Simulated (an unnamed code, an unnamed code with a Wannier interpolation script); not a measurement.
**GaN (P6_3mc): what limits a Wannier interpolation of GW**

Aim: vary the Wannier model and the GW settings for GaN (P6_3mc) and see what the interpolated bands lose.

Main program and level: unnamed code; maximally localised Wannier functions, LDA, plane waves, PAW.

This is a report of a sequence of runs, with most program output left out.

The database entry behind the starting cell differs from later determinations by our own check (about 0.3 % short, ideal inner coordinate), so it need not match the best structure at ambient conditions.

**1. Set-up**

The structure is hexagonal, space group P6_3mc (No. 186). The conventional cell has a = 3.180 Å, b = 3.180 Å, c = 5.166 Å, α = 90.00°, β = 90.00°, γ = 120.00°. Nearest to Ga lie 4 N at 1.94 to 1.95 Å. Nearest to N lie 4 Ga at 1.94 to 1.95 Å. Farther neighbours and most contacts between anions are not listed.

The cell and positions come from the Crystallography Open Database and are kept as given unless a step says otherwise. The default PAW set here is soft_1. Its files were made with PBE; for other functionals the partial waves and projectors stay those of PBE.

**2. Wannier model on 9×9×4**

Localised functions give a small Hamiltonian that interpolates between mesh points at no cost.

input.yaml reads:

```yaml
crystal:
  lattice:
    - [3.18, 0.0, 0.0]
    - [-1.59, 2.75396078, 0.0]
    - [0.0, 0.0, 5.166]
  atoms:
    - { symbol: Ga, position: [0.33333333, 0.66666667, 0.0] }
    - { symbol: Ga, position: [0.66666667, 0.33333333, 0.5] }
    - { symbol: "N", position: [0.33333333, 0.66666667, 0.375] }
    - { symbol: "N", position: [0.66666667, 0.33333333, 0.875] }
kpoints:
  mp_grid: { grid: [9, 9, 4] }
hamiltonian:
  xc: lda
  pseudopotentials: { kind: paw, paw: { folder: "./paw" } }
scf:
  occupations: { method: fixed }
  n_extra_bands: 30
output:
  wannier:
    kmesh: [9, 9, 4]
    projections:
      - { species: Ga, l: s, shell: 4 }
      - { species: Ga, l: p, shell: 4 }
      - { species: "N", l: p, shell: 2 }
    minimise: true
    write_hr: true
    seedname: w
    conv_tol: 1.0e-07
    max_iter: 4000
    disentanglement:
      window: [2.1, 25.11]
      frozen_window: [2.1, 14.45]
      conv_tol: 1.0e-08
```

On the command line:

```bash
> dft run input.yaml --threads 3 --pin off --max-ram 92160MiB --backend cuda --events-out ev --progress --plain --runs-dir out --devices 1 --max-vram 13GiB
```

Wall time 19 s (1 × NVIDIA H100 80GB HBM3 (shared by 6 runs) with 3 threads of AMD EPYC 7R13 (Zen 3), shared host); peak memory 1 GiB.

This step gave:

| Item | Value |
| --- | --- |
| gauge-invariant spread | 19.13 Å² |
| diagonal spread | 0.1216 Å² |
| off-diagonal spread | 1.823 Å² |
| total spread | 21.08 Å² |
| least projectability | 0.2070 |
| localisation steps | 23 |
| disentanglement steps | 119 |
| r.m.s. interpolation error | 0.002207 eV |
| r.m.s. error near the gap | 0.002565 eV |

Near the gap the model misses directly solved bands by 2.6 meV r.m.s. and by 27 meV at most in the window tested. This tests the starting bands, not the corrections carried with them.

**3. A faulty Wannier input**

Edit input.yaml of step 2 so:

```diff
@@ -32,3 +32,3 @@
       window: [2.1, 25.11]
-      frozen_window: [2.1, 14.45]
+      frozen_window: [2.1, 24.61]
       conv_tol: 1.0e-08
```

Run time: 19 s. Hardware: 1 × NVIDIA H100 80GB HBM3 (shared by 6 runs) with 3 threads; peak memory 1 GiB.

The run ended with an error after its SCF cycle had converged; no result of it is taken.

The fault put into this input: a frozen window with more states than functions.

**4. G0W0: 9×9×4 mesh, 207 empty bands, screening to 160 eV**

G0W0 replaces the xc potential by the self-energy, built once from these orbitals. Only a window of levels is corrected, while the sums run over the empty bands that the input names.

This step: G0W0 on LDA, plane waves, PAW.

input.yaml, the sections that differ from step 3:

```yaml
scf:
  occupations: { method: fixed }
gw:
  n_empty_bands: 207
  ecut_chi: 160.0
  qp_bands: [v6, c2]
  screening: { model: contour_deformation }
# crystal, kpoints, hamiltonian: as in step 3
# output: removed
```

Wall time 88 s (1 × NVIDIA H100 80GB HBM3 (shared by 6 runs) with 3 threads); peak memory 1.4 GiB; 2 min of CPU time.

The G0W0 gap on the mesh is 3.181 eV.

**5. G0W0: 3×3×2 mesh, 207 empty bands, screening to 160 eV**

Edit input.yaml of step 4 so:

```diff
@@ -11,3 +11,3 @@
 kpoints:
-  mp_grid: { grid: [9, 9, 4] }
+  mp_grid: { grid: [3, 3, 2] }
 hamiltonian:
```

The job ended after 17 s (1 × NVIDIA H100 80GB HBM3 (shared by 6 runs) with 3 threads; peak memory 1 GiB).

The G0W0 gap on the mesh is 2.978 eV.

**6. G0W0: 9×9×4 mesh, 96 empty bands, screening to 96 eV, plasmon pole**

input.yaml, the sections that differ from step 5:

```yaml
kpoints:
  mp_grid: { grid: [9, 9, 4] }
gw:
  n_empty_bands: 96
  ecut_chi: 96
  qp_bands: [v6, c2]
  screening: { model: godby_needs }
# crystal, hamiltonian, scf: as in step 5
```

Elapsed: 65 s, on 1 × NVIDIA H100 80GB HBM3 (shared by 6 runs) with 3 threads; peak memory 1.6 GiB.

The G0W0 gap on the mesh is 3.119 eV.

**7. Interpolated results**

Times are wall times on 1 × NVIDIA H100 80GB HBM3 (shared by 6 runs) with 3 threads of AMD EPYC 7R13 (Zen 3), shared host, good to a factor of about two.

```csv
GW mesh,empty bands,cutoff (eV),frequency,gap on mesh (eV),gap over zone (eV),direct gap (eV),valence width (eV),GW time
9×9×4,207,160,contour deformation,3.181,3.181,3.181,7.379,88 s
3×3×2,207,160,contour deformation,2.978,3.024,3.024,7.337,17 s
9×9×4,96,96,plasmon pole,3.119,3.119,3.119,7.780,65 s
```

**8. Summary of results**

| Quantity | Value |
| --- | --- |
| 9×9×4 mesh, 207 empty bands, screening to 160 eV | 3.18 eV |
| 3×3×2 mesh, 207 empty bands, screening to 160 eV | 3.02 eV |
| 9×9×4 mesh, 96 empty bands, screening to 96 eV, plasmon pole | 3.12 eV |

What this shows: The largest change, −0.16 eV in the gap over the zone, comes with 3×3×2 mesh, 207 empty bands, screening to 160 eV. The first run is a reference, not a converged one, and where a row moves several settings no single cause can be named. Rows on another GW mesh add that mesh's corrections to the bands of the one model. With 3×3×2 mesh, 207 empty bands, screening to 160 eV the gap over the zone moves by −0.16 eV and that on the mesh by −0.20 eV. With 9×9×4 mesh, 96 empty bands, screening to 96 eV, plasmon pole the gap over the zone moves by −0.06 eV and that on the mesh by −0.06 eV. Gaps over the zone and on the mesh differ where an edge lies off the mesh, or where a GW run starts from another density: the starting gap over the zone is 1.977 eV, on the GW meshes it is 1.977 eV and 1.931 eV. The many-body steps are scalar-relativistic: spin-orbit coupling is not in them.

[Paths, hosts, dates, memory and timing lines, banners, echoed tables and standing remarks are left out of the program output.]

[Logs are printed without paths, hosts, clocks, repeated set-up lines and the standing remarks that a program may print on its own settings, such as how far it seeks lower states.]

[Runs of the session that timed out or met a known fault of the program may be left out.]

[Hosts, paths, dates, database ids (printed as entryN), source tags and the programs' standing remarks are cut or masked in the printed files.]
